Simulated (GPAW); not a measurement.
Cu2O (Cuprite), treated twice.

The database entry behind the starting cell differs from later determinations by our own check (0.1 to 0.3 % short, probably kX units), so it need not match the best structure at ambient conditions.

```xyz
6
Lattice="4.2600 0.0000 0.0000 0.0000 4.2600 0.0000 0.0000 0.0000 4.2600" Properties=species:S:1:pos:R:3 pbc="T T T"
Cu    1.0650    1.0650    1.0650
Cu    1.0650    3.1950    3.1950
Cu    3.1950    3.1950    1.0650
Cu    3.1950    1.0650    3.1950
O     0.0000    0.0000    0.0000
O     2.1300    2.1300    2.1300
```

The cell and positions come from the Crystallography Open Database and are kept as given unless a step says otherwise.

The first (GPAW, one-shot HSE06 on PBE, PAW, 4×4×4 mesh, static) moved the gap on the mesh from 0.54 eV to 1.95 eV.

**Question.** What gap does the second give (GPAW, one-shot PBE0 on PBE, PAW, 4×4×4 mesh, static)?

2.67 eV, that is +0.72 eV from the first. A hybrid holds a fixed share of exchange, and no screening is computed.

The 4×4×4 mesh is coarse for this cell, which bears on the long-range parts of exchange and screening.

Wall times in the study that this comes from, which may hold more runs than are used here (GPAW, Cu2O, 6 atoms, cutoff 600 eV), all on 8 MPI ranks of AMD EPYC 7R43 (Zen 3), shared host:

| run | level | k-mesh | wall time |
| --- | --- | --- | --- |
| SCF | PBE | 6×6×6 | 19 s |
| hybrid levels | HSE06 on PBE | 4×4×4 | 6.8 s |
| hybrid levels | PBE0 on PBE | 4×4×4 | 5.6 s |

Each time is that of one step. Some steps read the files of earlier runs, which need not all be listed here.

[Paths, hosts, dates, memory and timing lines, banners, echoed tables and standing remarks are left out of the program output.]

[Logs are printed without paths, hosts, clocks, repeated set-up lines and the standing remarks that a program may print on its own settings, such as how far it seeks lower states.]

[Runs of the session that timed out or met a known fault of the program may be left out.]

[Hosts, paths, dates, database ids (printed as entryN), source tags and the programs' standing remarks are cut or masked in the printed files.]
